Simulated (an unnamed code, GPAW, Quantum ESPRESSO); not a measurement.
# Bands by layer and vacuum level of monolayer T-TiS2, part 6 of 7

Wanted: the bands by layer, the work function or ionisation potential, and valence spectra of monolayer T-TiS2.

unnamed code, Quantum ESPRESSO 7.5 and GPAW 26.7.0; DFT, LDA, plane-wave PAW, default files, scalar-relativistic (the session's first sound run).

So far, gap on the k-mesh (eV): step 3 (relaxation, LDA) 0.119; step 4 (layer-resolved bands, DOS and potential, LDA) 0.119; step 5 (Quantum ESPRESSO: self-consistent run) 0.122.

### Step 9. The same cell in GPAW

This step: DFT, LDA, PAW datasets of GPAW, plane waves, scalar-relativistic (GPAW 26.7.0).

GPAW, with its own PAW datasets and plane waves, is a further check on the main run's cell.

run.py reads:

```python
import json
import numpy as np
from ase import Atoms
from ase.parallel import paropen
from gpaw import GPAW, PW, FermiDirac, Mixer, MixerDif, setup_paths

atoms = Atoms(['S', 'Ti', 'S'],
              cell=[[3.42053, -0.0, 0.0], [-1.710265, 2.962266, 0.0], [0.0, 0.0, 17.829296]],
              scaled_positions=[[0.333333, 0.666667, 0.576514], [0.0, -0.0, 0.499952], [0.666667, 0.333333, 0.423423]],
              pbc=(True, True, True))
params = dict(mode=PW(420),
              xc='LDA',
              kpts={'size': (12, 12, 1), 'gamma': True},
              occupations=FermiDirac(0.05),
              nbands=-8,
              maxiter=200,
              txt='gs.txt',
              mixer=Mixer(0.05, 8, 80))
atoms.calc = calc = GPAW(**params)
atoms.get_potential_energy()
ef = calc.get_fermi_level()
nk, ns = len(calc.get_ibz_k_points()), calc.get_number_of_spins()
out = dict(free=atoms.get_potential_energy(force_consistent=True), ef=ef, nel=calc.get_number_of_electrons(), cell=atoms.cell[:], frac=atoms.get_scaled_positions(wrap=False),
           eig=[[calc.get_eigenvalues(k, s) for k in range(nk)] for s in range(ns)], forces=atoms.get_forces(apply_constraint=False))
out['v'] = calc.get_electrostatic_potential().mean(axis=(0, 1))
out['site_potential'] = calc.get_atomic_electrostatic_potentials()
dos = calc.dos(shift_fermi_level=False)
e = ef + np.arange(-30, 12, 0.05)
out['e'], out['dos'] = e - ef, dos.raw_dos(e, width=0.15)
kpts = [[0.333333, 0.333333, 0.0], [0.316667, 0.316667, 0.0], [0.3, 0.3, 0.0], [0.283333, 0.283333, 0.0], ..., [0.35, 0.3, 0.0]]  # list cut here
bands = calc.fixed_density(kpts=kpts, symmetry='off', txt='bands.txt', convergence={'bands': -2})
out['band_e'] = [[bands.get_eigenvalues(k, s) for k in range(len(kpts))] for s in range(ns)]
bands.write('bands.gpw', mode='all')
with paropen('out.json', 'w') as f:
    json.dump(out, f, default=lambda a: a.tolist())
```

The run is started by

```
OMP_NUM_THREADS=1 mpirun -n 8 gpaw python run.py > run.log
```

Numbers of over 12 decimals in the logs are rounded to 6 here.

What it wrote:

```text
__  _  _
 | _ |_)|_||  |
 |__||  | ||/\| - 26.7.0

units:  Angstrom and eV
cores:  8
OpenMP: True

Versions:

Paths:

Git-hashes:

OMP_NUM_THREADS: 1

Environment variables:
  GPAW_CPUPY:          False
  GPAW_DEBUG:          False
  GPAW_MPI_BACKEND:    cgpaw
  GPAW_MPI_OPTIONS:    None
  GPAW_NO_C_EXTENSION: False
  GPAW_NO_GPU_MPI:     False
  GPAW_TRACE:          False
  GPAW_USE_GPUS:       False

Input parameters:
  mode=PW(ecut=420.0),
  kpts=MonkhorstPack(size=(12, 12, 1), gamma=True),
  maxiter=200,
  mixer=Pulay(name='pulay', nmaxold=8, beta=0.05, weight=80, sigma=0.015, g_ss=None),
  nbands=-8,
  occupations=Occupations(name='fermi-dirac', width=0.05, fixmagmom=False),
  xc=XC(name='LDA')

Diagonalizing LCAO Hamiltonian
Converting LCAO to pw mode

         S

       Ti
            S

Atoms  # Å, Bohr magnetons
|   | symbol |         x |        y |         z |    initial magnetic moments |
|---|--------|-----------|----------|-----------|-----------------------------|
| 0 |      S | -0.000002 | 1.974845 | 10.278839 | ( 0.0000,  0.0000,  0.0000) |
| 1 |     Ti |  0.000000 | 0.000000 |  8.913792 | ( 0.0000,  0.0000,  0.0000) |
| 2 |      S |  1.710267 | 0.987421 |  7.549334 | ( 0.0000,  0.0000,  0.0000) |

Unit cell  # Å
| periodic |         x |         y |         z |   lengths |     angles |
|----------|-----------|-----------|-----------|-----------|------------|
|      yes |  3.420530 | -0.000000 |  0.000000 |  3.420530 |  90.000000 |
|      yes | -1.710265 |  2.962266 |  0.000000 |  3.420530 |  90.000000 |
|      yes |  0.000000 |  0.000000 | 17.829296 | 17.829296 | 119.999999 |

Number of symmetries: 1
Symmetry operations  # r_c * U_cc + t_c -> r_c
|   | kind |            matrix            |
|---|------|------------------------------|
| 0 |  E   |  1, 0, 0,  0, 1, 0,  0, 0, 1 |

BZ-sampling:
  Number of BZ points: 144
  Number of IBZ points: 74

  Monkhorst-Pack size: [12, 12, 1]
  Monkhorst-Pack shift: [0.041667, 0.041667, 0.0]

K-points  # in reciprocal-cell coordinates
|     |                                coordinates |     weight |
|-----|--------------------------------------------|------------|
|   0 | ( -0.00000000,  -0.00000000,   0.00000000) | 0.00694444 |
|   1 | ( -0.00000000,   0.08333333,   0.00000000) | 0.01388889 |
|   2 | ( -0.00000000,   0.16666667,   0.00000000) | 0.01388889 |
|   3 | ( -0.00000000,   0.25000000,   0.00000000) | 0.01388889 |
|   4 | ( -0.00000000,   0.33333333,   0.00000000) | 0.01388889 |
|   5 | ( -0.00000000,   0.41666667,   0.00000000) | 0.01388889 |
|   6 | ( -0.00000000,   0.50000000,   0.00000000) | 0.00694444 |
|   7 | (  0.08333333,  -0.41666667,   0.00000000) | 0.01388889 |
|   8 | (  0.08333333,  -0.33333333,   0.00000000) | 0.01388889 |
|   9 | (  0.08333333,  -0.25000000,   0.00000000) | 0.01388889 |
| ... |                                            |            |
|  73 | (  0.50000000,   0.50000000,   0.00000000) | 0.00694444 |

Plane wave coefficients: 3552
Cutoff: 420.0 eV

Spin-components: 1 (collinear spins)
Bands:           20
Projectors:      16
Spin-degeneracy: 2
Datatype:        complex128

  Storage: CPU
  Wave functions: 84_087_680 bytes (10_510_960 per core)
  Projectors: 96_700_832 bytes (12_087_604 per core)

Parallelization:
  kpt:    8
  domain: 1
  band:   1

Density:
  Valence electrons: 24.0
  Components: 1
  Grid points: [18 18 90]
  Charge: 0.0  # |e|

Potential:
  Grid points: [18 18 90]

species:
  S:
    name:    Sulfur
    Z:       16.0
    valence: 6
    core:    10
    charge:  0.0  # [|e|]
    file:    S.LDA.gz
    compensation charges:
      type: gauss
      rc: 0.24  # [Å]
      lmax: 2
    cutoffs:
      filter: 1.77  # [Å]
      core: 1.66  # [Å]
    projectors
    | kind |    occ | energy [eV] | rcut [Å] |
    |------|--------|-------------|----------|
    |   3s |  2.000 |     -17.278 |    0.974 |
    |   3p |  4.000 |      -7.106 |    0.979 |
    |    s |        |       9.933 |    0.974 |
    |    p |        |      20.105 |    0.979 |
    |    d |        |       0.000 |    0.900 |

    Using partial waves for S as LCAO basis

  Ti:
    name:    Titanium
    Z:       22.0
    valence: 12
    core:    10
    charge:  0.0  # [|e|]
    file:    Ti.LDA.gz
    compensation charges:
      type: gauss
      rc: 0.38  # [Å]
      lmax: 2
    cutoffs:
      filter: 2.23  # [Å]
      core: 1.02  # [Å]
    projectors
    | kind |    occ | energy [eV] | rcut [Å] |
    |------|--------|-------------|----------|
    |   3s |  2.000 |     -62.257 |    1.270 |
    |   4s |  2.000 |      -4.593 |    1.270 |
    |   3p |  6.000 |     -38.791 |    1.058 |
    |   4p |  0.000 |      -1.536 |    1.058 |
    |   3d |  2.000 |      -4.463 |    1.058 |
    |    d |        |      22.748 |    1.058 |

    Using partial waves for Ti as LCAO basis

Reference energy: -44823.116946  # eV

eigensolver:
  PPCG
  Converge bands: occupied
  niter=2

density mixing:
  Pulay-Mixer
  Linear mixing parameters: 0.05
  Old densities: 8
  Fourier metric: weight=80, sigma=0.015

occupation numbers:
  Fermi-Dirac:
    width: 0.0500  # eV

poisson solver:
  ecut: 3360.0  # eV

xc functional:
  name: None

convergence criteria:
- Maximum [total energy] change in last 3 cyles: 0.0005 eV / valence electron
- Maximum integral of absolute [dens]ity change: 0.0001 electrons / valence electron
- Maximum integral of absolute [eigenst]ate change: 4e-08 eV^2 / valence electron
maximum number of iterations: 200

SCF iterations
|iter     |      energy | eigst |  dens |
|---------|-------------|-------|-------|
|iter:   1|  -21.471520 | +0.12 |       |
|iter:   2|  -21.237267 | -1.64 | -1.04 |
|iter:   3|  -20.756053 | -1.58 | -1.11 |
|iter:   4|  -20.731713 | -2.59 | -1.36 |
|iter:   5|  -20.648045 | -1.73 | -1.39 |
|iter:   6|  -20.809249 | -1.87 | -1.64 |
|iter:   7|  -20.639989 | -2.21 | -1.40 |
|iter:   8|  -20.633911 | -3.23 | -2.08 |
|iter:   9|  -20.633158c| -4.43 | -2.39 |
|iter:  10|  -20.632065c| -3.92 | -2.53 |
|iter:  11|  -20.632187c| -5.00 | -3.06 |
|iter:  12|  -20.632066c| -5.65 | -2.85 |
|iter:  13|  -20.632032c| -5.07 | -3.04 |
|iter:  14|  -20.632027c| -6.48 | -4.17c|
|iter:  15|  -20.632028c| -7.32 | -4.44c|
|iter:  16|  -20.632027c| -7.68c| -4.46c|

Converged in 16 steps
Energy contributions relative to reference atoms: (reference = -44823.116946)

Energy contributions:
  Kinetic:          19.956885
  Coulomb:         -22.235989
  Zero:              0.127487
  External:          0.000000
  Xc:              -18.478950
  Entropy:          -0.002920
  Spinorbit:         0.000000
  ----------------------------
  Free energy:     -20.633488
  Extrapolated:    -20.632027

dipole moment: (-5.493769, -9.515255, -0.000128)  # |e|*Ang

Fermi level: -2.294
Eigenvalues  # (at kpt = [-0.000, -0.000, 0.000])
| band index |      eig [eV] | occ [0-2] |
|------------|---------------|-----------|
|          0 |       -59.348 |     2.000 |
|        ... |               |           |
|          4 |       -15.897 |     2.000 |
|          5 |       -14.497 |     2.000 |
|          6 |        -6.922 |     2.000 |
|          7 |        -5.302 |     2.000 |
|          8 |        -5.302 |     2.000 |
|          9 |        -3.608 |     2.000 |
|         10 |        -2.318 |     1.240 |
|         11 |        -2.318 |     1.240 |
|         12 |        -1.956 |     0.002 |
|         13 |        -1.955 |     0.002 |
|         14 |        -1.128 |     0.000 |
|         15 |         1.539 |     0.000 |
|         16 |         1.539 |     0.000 |
|         17 |         3.017 |     0.000 |
|         18 |         3.345 |     0.000 |
|         19 |         4.089 |     0.000 |

Gap: 0.127 eV
Transition (v -> c):
  (s=0, k=0, n=11, [-0.00, -0.00, 0.00]) -> (s=0, k=6, n=12, [-0.00, 0.50, 0.00])
Direct/indirect transitions are different
Direct gap: 0.363 eV
Transition at: (s=0, k=0, n=11, [-0.00, -0.00, 0.00])

Forces  # eV/Ang
|        x |        y |        z |
|----------|----------|----------|
|  0.00001 |  0.00004 |  0.13034 |  # S    0
|  0.00000 | -0.00000 |  0.00402 |  # Ti   1
| -0.00001 | -0.00004 | -0.13409 |  # S    2

```

Numbers from this step:

| Quantity | Value |
| --- | --- |
| free energy | -20.63 eV |
| Fermi energy | -2.294 eV |
| gap on the k-mesh | 0.1266 eV |
| ionisation potential, upper face | 6.007 eV |
| upper vacuum level less the lowest empty level (Kohn–Sham affinity) | 5.880 eV |
| ionisation potential, lower face | 6.007 eV |

A(k,E), total over k along the path and E. Zero: valence-band maximum.

Ten even steps from '0' (0.0 eV⁻¹) to '9' (5.0 eV⁻¹), each cell a mean:
```
433222475310001333320000002334
000011000000000000000000000000
000000100000000000011100000000
776665333320002346655566666777
333332334433333431000000000233
000002323356666433200000033100
000000000002730000133333300000
000000000024144100000000000000
000002334771016765410000000000
000131013202320202356643200000
023200323000000020000233564310
975334330000000012000000013489
012564233346774334646666666310
013102301320002310131000000310
431125665100000046433333333234
566642001333233310131000000255
000000000000000000002310023300
000000000000000000000023310000
000000000000000000000000000000
000000000000000000000000000000
000000000000000000000000000000
000000000000000000000000000000
```
Columns: k along the path (Å⁻¹) from 0 to 2.90; rows upwards: E (eV) from -7.67 to 3.31.

Peaks of A(k,E) at the labelled points: for each region the eleven nearest the zero at most, each over 6 % of that point's highest, and the highest may be left out; weight and spread sum the levels within three half widths or 0.3 eV, so near peaks share levels. Peaks of the spectral function, the first 40 of 62 rows:

```csv
point,weight on,E (eV),A (1/eV),weight near the peak,rms spread of levels (eV)
K,total,-4.26,12.83,3,0.077
K,total,-4.1,7.305,3,0.077
K,total,-2.58,6.834,3,0.12
K,total,-2.34,12.53,3,0.12
K,total,0.96,6.314,1,0
K,total,1.62,12.73,2,0
K,total,3.34,12.27,2,0
K,top,-4.26,3.432,0.836,0.079
K,top,-4.1,2.206,0.836,0.079
K,top,-2.58,2.52,0.947,0.124
K,top,-2.34,3.602,0.947,0.124
K,top,0.96,0.386,0.06,0
K,top,1.62,1.536,0.241,0
K,top,3.34,2.556,0.417,0
K,middle,-4.26,2.98,0.612,0.069
K,middle,-4.12,1.122,0.612,0.069
K,middle,-2.58,0.503,0.677,0.069
K,middle,-2.34,3.837,0.677,0.069
K,middle,0.96,4.064,0.644,0
K,middle,1.62,7.969,1.253,0
K,middle,3.34,5.227,0.852,0
Γ,total,-4.6,6.238,1,0
Γ,total,-2.98,12.46,2,0
Γ,total,-1.3,6.319,1,0
Γ,total,0,12.9,2,0
Γ,total,0.36,12.99,2,0
Γ,total,1.18,6.362,1,0
Γ,top,-4.6,1.666,0.267,0
Γ,top,-2.98,2.24,0.359,0
Γ,top,-1.3,1.779,0.282,0
Γ,top,0,4.45,0.701,0
Γ,top,0.36,0.908,0.128,0
Γ,top,1.18,1.429,0.225,0
Γ,middle,-4.6,2.429,0.39,0
Γ,middle,-2.98,5.067,0.814,0
Γ,middle,-1.3,1.388,0.219,0
Γ,middle,0,1.139,0.154,0
Γ,middle,0.36,8.286,1.299,0
Γ,middle,1.18,1.651,0.257,0
M,total,-5.32,6.367,1,0
```

From the valence-band maximum. The planar mean, electrostatic potential by z:

```csv
z (Å),"planar mean, electrostatic potential (eV)"
0.0,6.01
0.5,6.01
1.0,6.01
1.5,6.01
2.0,6.01
2.5,6.01
3.0,6.01
3.5,6.01
4.0,6.01
4.5,6.00
5.0,5.99
5.5,5.94
6.0,5.67
6.5,4.34
7.0,-1.61
7.5,-15.1
8.0,-7.64
8.5,-8.73
9.0,-13.7
9.5,-6.46
10.0,-11.2
10.5,-11.1
11.0,1.44
11.5,5.05
12.0,5.81
12.5,5.97
13.0,6.00
13.5,6.01
14.0,6.01
14.5,6.01
15.0,6.01
15.5,6.01
16.0,6.01
16.5,6.01
17.0,6.01
17.5,6.01
```

The DOS has structure finer than the step of the table below, so its rows give means over 0.5 eV, whole bins alone (the curve runs from -14.9 to 5.32 eV). Peaks (eV: height): -11.98: 6.93, -4.08: 5.11, -2.88: 7.32, -1.78: 3.69, 1.52: 6.88, 3.02: 3.60, 3.52: 3.58.

The DOS by E, zero at the valence-band maximum; means over each step:

```csv
E (eV),DOS (states/eV/cell)
-14.5,0
-14.0,0.00623
-13.5,0.421
-13.0,0.738
-12.5,1.25
-12.0,5.07
-11.5,0.510
-11.0,0
-10.5,0
-10.0,0
-9.5,0
-9.0,0
-8.5,0
-8.0,0
-7.5,0
-7.0,0
-6.5,0
-6.0,0
-5.5,0.171
-5.0,1.04
-4.5,2.24
-4.0,3.80
-3.5,1.49
-3.0,4.87
-2.5,3.11
-2.0,2.26
-1.5,2.58
-1.0,1.84
-0.5,0.540
0.0,0.463
0.5,2.48
1.0,1.97
1.5,5.66
2.0,1.50
2.5,0.0527
3.0,2.48
3.5,3.20
4.0,2.21
4.5,0.0554
5.0,0.0116
```

Levels are drawn here with a half width of 0.05 eV, so heights of A(k,E) don't compare between steps with other widths.

(Continued in part 7 of 7.)

[Logs are printed without paths, hosts, clocks, repeated set-up lines and the standing remarks that a program may print on its own settings, such as how far it seeks lower states.]

[Hosts, paths, dates, database ids (printed as entryN), source tags and the programs' standing remarks are cut or masked in the printed files.]

[Maps of the electrostatic potential energy from the unnamed code leave out the sawtooth potential of an applied field or a dipole correction, so their vacuum need not be flat; work functions include it.]
